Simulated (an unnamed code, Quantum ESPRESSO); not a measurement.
# KF (Pm-3m): phonons by linear response, part 3 of 4

How does KF (Pm-3m) vibrate, and is this structure a minimum?

Quantum ESPRESSO 7.5; DFT LDA, scalar-relativistic, plane waves, JTH PAW pseudopotentials.

So far, highest frequency (cm⁻¹): step 7 (dispersion) 341. The relaxed cell has a = 3.081 Å (conventional setting).

### Step 9. Zone-centre analysis

A rigid shift of the crystal must cost nothing, but grids and finite bases break this; the acoustic sum rule is imposed before the matrix is diagonalised again. With Born charges the intensities follow, and the static dielectric tensor.

File dynmat.in:

```
&input
   fildyn = 'x.dyn1'
   asr = 'simple'
   lperm = .true.
/
```

The run is started by

```sh
$ dynmat.x -in dynmat.in > dynmat.out
```

The log of the run:

```text
[banner, memory and clock lines left out]
Program DYNMAT v.7.5

     Reading Dynamical Matrix from file x.dyn1
     ...Force constants read
     ...epsilon and Z* read
     A direction for q was not specified:TO-LO splitting will be absent

     Polarizability (A^3 units)
     multiply by 0.696145 for Clausius-Mossotti correction
         3.048657    0.000000    0.000000
        -0.000000    3.048657    0.000000
         0.000000   -0.000000    3.048657

     IR activities are in (D/A)^2/amu units

# mode   [cm-1]    [THz]      IR
    1     -0.00   -0.0000    0.0000
    2     -0.00   -0.0000    0.0000
    3      0.00    0.0000    0.0000
    4    187.30    5.6150    2.5640
    5    187.30    5.6150    2.5640
    6    187.30    5.6150    2.5640

Electronic dielectric permittivity tensor (relative, adimensional)
         2.309447    0.000000    0.000000
        -0.000000    2.309447    0.000000
         0.000000   -0.000000    2.309447

 ... with zone-center polar mode contributions
         7.637546    0.000000    0.000000
         0.000000    7.637546    0.000000
         0.000000    0.000000    7.637546
```

This step gave:

| Item | Value |
| --- | --- |
| highest optical zone-centre mode (no LO-TO term) | 187.3 cm⁻¹ |
| lowest optical zone-centre mode | 187.3 cm⁻¹ |
| mean static dielectric constant | 7.638 |

Zone-centre frequencies as printed; negative means imaginary. Modes:

```tsv
mode	frequency (cm⁻¹)
1	0
2	0
3	0
4	187.3
5	187.3
6	187.3
```

Degenerate modes summed, no LO-TO term. Lines of the infrared spectrum (strongest = 100):

```tsv
position (cm⁻¹)	lines merged	label	IR intensity, relative
187	3	T1u	100
```

Static dielectric tensor (ions relaxed, fixed cell):

```
7.64 0.00 0.00
0.00 7.64 0.00
0.00 0.00 7.64
```

The rule moves no optical mode by more than 0.1 cm⁻¹.

### Step 10. Sum rules set otherwise: a sum rule for molecules or wires on a crystal

This rule also removes rotations, which suits molecules and not a crystal; it is tried to see the harm.

File dynmat.in:

```
&input
   fildyn = 'x.dyn1'
   asr = 'zero-dim'
   lperm = .true.
/
```

The run is started by

```sh
$ dynmat.x -in dynmat.in > dynmat.out
```

The log of the run:

```text
[banner, memory and clock lines left out]
Program DYNMAT v.7.5

     Reading Dynamical Matrix from file x.dyn1
     ...Force constants read
     ...epsilon and Z* read
     Acoustic Sum Rule: || Z*(ASR) - Z*(orig)|| =    2.384048E+00
     Acoustic Sum Rule: ||dyn(ASR) - dyn(orig)||=    9.606053E-02
     A direction for q was not specified:TO-LO splitting will be absent

     Polarizability (A^3 units)
     multiply by 0.696145 for Clausius-Mossotti correction
         3.048657    0.000000    0.000000
        -0.000000    3.048657    0.000000
         0.000000   -0.000000    3.048657

     IR activities are in (D/A)^2/amu units

# mode   [cm-1]    [THz]      IR
    1     -0.00   -0.0000    0.0000
    2     -0.00   -0.0000    0.0000
    3      0.00    0.0000    0.0000
    4      0.00    0.0000    0.0000
    5      0.00    0.0000    0.0000
    6    187.34    5.6163    2.5640

Electronic dielectric permittivity tensor (relative, adimensional)
         2.309447    0.000000    0.000000
        -0.000000    2.309447    0.000000
         0.000000   -0.000000    2.309447

 ... with zone-center polar mode contributions
         4.084707    1.775259    1.775259
         1.775259    4.084707    1.775259
         1.775259    1.775259    4.084707
```

The run ended normally, but on settings that are not sound.

The fault: a sum rule for molecules or wires on a crystal; 2 optical modes are projected out to zero frequency, as if they were rotations, and the static dielectric tensor is spoilt.

For a crystal the rule has to be 'simple' or 'crystal'.

Zone-centre frequencies as printed; negative means imaginary. Modes:

```tsv
mode	frequency (cm⁻¹)
1	0
2	0
3	0
4	0
5	0
6	187.3
```

### Step 11. Sum rules set otherwise (asr crystal)

The rule can be imposed in more than one way; the choices should agree where the raw error is small.

File dynmat.in:

```
&input
   fildyn = 'x.dyn1'
   asr = 'crystal'
   lperm = .true.
/
```

The run is started by

```sh
$ dynmat.x -in dynmat.in > dynmat.out
```

The log of the run:

```text
[banner, memory and clock lines left out]
Program DYNMAT v.7.5

     Reading Dynamical Matrix from file x.dyn1
     ...Force constants read
     ...epsilon and Z* read
     Acoustic Sum Rule: || Z*(ASR) - Z*(orig)|| =    1.395850E-03
     Acoustic Sum Rule: ||dyn(ASR) - dyn(orig)||=    7.957286E-05
     A direction for q was not specified:TO-LO splitting will be absent

     Polarizability (A^3 units)
     multiply by 0.696145 for Clausius-Mossotti correction
         3.048657    0.000000    0.000000
        -0.000000    3.048657    0.000000
         0.000000   -0.000000    3.048657

     IR activities are in (D/A)^2/amu units

# mode   [cm-1]    [THz]      IR
    1     -0.00   -0.0000    0.0000
    2     -0.00   -0.0000    0.0000
    3     -0.00   -0.0000    0.0000
    4    187.34    5.6163    2.5640
    5    187.34    5.6163    2.5640
    6    187.34    5.6163    2.5640

Electronic dielectric permittivity tensor (relative, adimensional)
         2.309447    0.000000    0.000000
        -0.000000    2.309447    0.000000
         0.000000   -0.000000    2.309447

 ... with zone-center polar mode contributions
         7.635225    0.000000    0.000000
         0.000000    7.635225    0.000000
         0.000000    0.000000    7.635225
```

This step gave:

| Property | Result |
| --- | --- |
| mean static dielectric constant | 7.635 |

Zone-centre frequencies as printed; negative means imaginary. Modes:

```tsv
mode	frequency (cm⁻¹)
1	0
2	0
3	0
4	187.3
5	187.3
6	187.3
```

Against the first rule no mode moves by more than 0.1 cm⁻¹.

### Step 12. Modes along a direction of q (1 0 0)

A longitudinal polar mode sets up a macroscopic field that stiffens it; the term hangs on the direction from which q goes to zero.

File dynmat.in:

```
&input
   fildyn = 'x.dyn1'
   asr = 'simple'
   q(1) = 1.0
   q(2) = 0.0
   q(3) = 0.0
/
```

The run is started by

```sh
$ dynmat.x -in dynmat.in > dynmat.out
```

The log of the run:

```text
[banner, memory and clock lines left out]
Program DYNMAT v.7.5

     Reading Dynamical Matrix from file x.dyn1
     ...Force constants read
     ...epsilon and Z* read

     Polarizability (A^3 units)
     multiply by 0.696145 for Clausius-Mossotti correction
         3.048657    0.000000    0.000000
        -0.000000    3.048657    0.000000
         0.000000   -0.000000    3.048657

     IR activities are in (D/A)^2/amu units

# mode   [cm-1]    [THz]      IR
    1     -0.00   -0.0000    0.0000
    2     -0.00   -0.0000    0.0000
    3      0.00    0.0000    0.0000
    4    187.30    5.6150    2.5640
    5    187.30    5.6150    2.5640
    6    340.61   10.2112    2.5640
```

Numbers from this step:

```
highest mode moved by the LO-TO term : 340.6 cm⁻¹
```

Zone-centre frequencies as printed; negative means imaginary. Modes:

```tsv
mode	frequency (cm⁻¹)
1	0
2	0
3	0
4	187.3
5	187.3
6	340.6
```

The field moves one mode, from 187 to 341 cm⁻¹; the others stay.

### Step 13. The dispersion under another sum rule (asr no)

The sum rule corrects the force constants themselves, so it can shift branches at any wavevector, low ones most.

File matdyn.in:

```
&input
   asr = 'no'
   flfrc = 'x.fc'
   flfrq = 'x.freq'
   flvec = 'x.modes'
   q_in_band_form = .true.
   q_in_cryst_coord = .true.
/
8
  0.0000000   0.0000000   0.0000000   8  ! GAMMA
  0.0000000   0.5000000   0.0000000   8  ! X
  0.5000000   0.5000000   0.0000000   8  ! M
  0.0000000   0.0000000   0.0000000   8  ! GAMMA
  0.5000000   0.5000000   0.5000000   8  ! R
  0.0000000   0.5000000   0.0000000   1  ! X
  0.5000000   0.5000000   0.5000000   8  ! R
  0.5000000   0.5000000   0.0000000   1  ! M
```

The run is started by

```sh
$ matdyn.x -in matdyn.in > matdyn.out
```

The log of the run:

```text
[banner, memory and clock lines left out]
Program MATDYN v.7.5

 mass for atomic type   1 not given; uses mass from file x.fc
 mass for atomic type   2 not given; uses mass from file x.fc
```

This step gave:

```yaml
lowest_frequency_on_the_path: 3.667 cm⁻¹
```

Matdyn.x, sum rule no. The phonon branches at the labelled points (cm⁻¹):

```tsv
point	branch 1	branch 2	branch 3	branch 4	branch 5	branch 6
Γ	4	4	4	187	187	341
halfway	59	59	154	176	176	328
X	91	91	160	160	238	298
halfway	82	153	154	196	220	264
M	73	144	184	184	237	237
halfway	70	132	166	168	214	284
Γ	4	4	4	187	187	341
halfway	136	136	169	207	207	252
R	177	177	177	233	233	233
halfway	140	151	190	200	208	248
X	91	91	160	160	238	298
jump to R	177	177	177	233	233	233
halfway	137	181	181	198	235	235
M	73	144	184	184	237	237
```

The phonon branches as a text plot (rows in cm⁻¹):

```
    334 |****                   *****
    320 |    *                 *     *
    306 |     **              *
    291 |       ***         **        **                **
    277 |          *                                  **
    263 |           *      *                         *
    249 |            *                  **          *
    235 |      ****  ******               *  *******    *********
    221 |          **      *              ***    *** ***   *
    207 |     *             ***         **          *       *
    193 |*          *** ****   *********            *        *
    179 | ****    ** *****    ****        ********** ***  *******
    165 |    ******       * **          ** **    ***  **** *   *
    151 |   *      *********          **  *       ***       *   *
    137 |          *        ***         **          **       *
    123 |  *                                         *        *
    109 |         *           *      ***              **
     95 |      ****            *                        **     *
     81 | *   *    ***  ****         *                          *
     67 |    *        **    ** *
     53 |   *                 * ** **
     39 |* *                   *** **
     25 | *                     **
     11 |*                        *
         Γ      X      M          Γ            R        X|R     M
```

At the labelled points the branches move by no more than 3.8 cm⁻¹.

### Step 14. A changed mass

Force constants don't depend on the masses, so an isotope effect costs no new response.

File matdyn.in:

```
&input
   asr = 'simple'
   flfrc = 'x.fc'
   flfrq = 'x.freq'
   flvec = 'x.modes'
   q_in_band_form = .true.
   q_in_cryst_coord = .true.
   amass(1) = 39.098
   amass(2) = 37.997
/
8
  0.0000000   0.0000000   0.0000000   8  ! GAMMA
  0.0000000   0.5000000   0.0000000   8  ! X
  0.5000000   0.5000000   0.0000000   8  ! M
  0.0000000   0.0000000   0.0000000   8  ! GAMMA
  0.5000000   0.5000000   0.5000000   8  ! R
  0.0000000   0.5000000   0.0000000   1  ! X
  0.5000000   0.5000000   0.5000000   8  ! R
  0.5000000   0.5000000   0.0000000   1  ! M
```

The run is started by

```sh
$ matdyn.x -in matdyn.in > matdyn.out
```

The log of the run:

```text
[banner, memory and clock lines left out]
Program MATDYN v.7.5
```

Numbers from this step:

```yaml
lowest_frequency_on_the_path: 0 cm⁻¹
```

Matdyn.x, sum rule simple. Phonon branches along the path, in cm⁻¹:

```tsv
point	branch 1	branch 2	branch 3	branch 4	branch 5	branch 6
Γ	0	0	0	153	153	277
halfway	53	53	133	139	139	267
X	91	91	113	113	211	238
halfway	82	108	141	154	187	217
M	73	102	154	154	201	201
halfway	64	114	127	148	176	230
Γ	0	0	0	153	153	277
halfway	121	121	149	165	165	202
R	165	165	165	177	177	177
halfway	138	140	142	150	176	202
X	91	91	113	113	211	238
jump to R	165	165	165	177	177	177
halfway	137	140	158	158	190	190
M	73	102	154	154	201	201
```

The phonon branches as a text plot (rows in cm⁻¹):

```
    272 |****                   *****
    260 |    *                 *     *
    249 |     **              *
    237 |       ***                                     **
    225 |          *        **        **              **
    214 |       **  *      *                         *   *
    202 |      *  *  ******             **          * ***      **
    191 |          ***    **                      ** *      ***
    179 |     *             **            ***********     **
    168 |                 **  *         ***  *****        **
    156 |*   *      ******     *********  ****  ****       ******
    144 | ***       *     * ** *        ***       ***        *
    133 |   **     *       ****                     **       **
    121 |     ** **        *  *       ****           ****     *
    110 |       *****     * **                        ** *     **
     98 |  *     *   *****            **                *      *
     87 |      ******         **     *                   *
     75 | *   *      *******                                    *
     64 |    *              ** *     *
     52 |   *                 *    **
     40 |* *                   *** **
     29 | *                     **
     17 |*                      **
      6 |                         *
         Γ      X      M          Γ            R        X|R     M
```

The top of the path falls from 341 to 277 cm⁻¹, a ratio of 0.81; a mode of that atom alone would give 0.71.

(Continued in part 4 of 4.)

[Host names and launcher messages were left out of these logs when they were recorded.]

[Logs are printed without paths, hosts, clocks, repeated set-up lines and the standing remarks that a program may print on its own settings, such as how far it seeks lower states.]

[Hosts, paths, dates, database ids (printed as entryN), source tags and the programs' standing remarks are cut or masked in the printed files.]
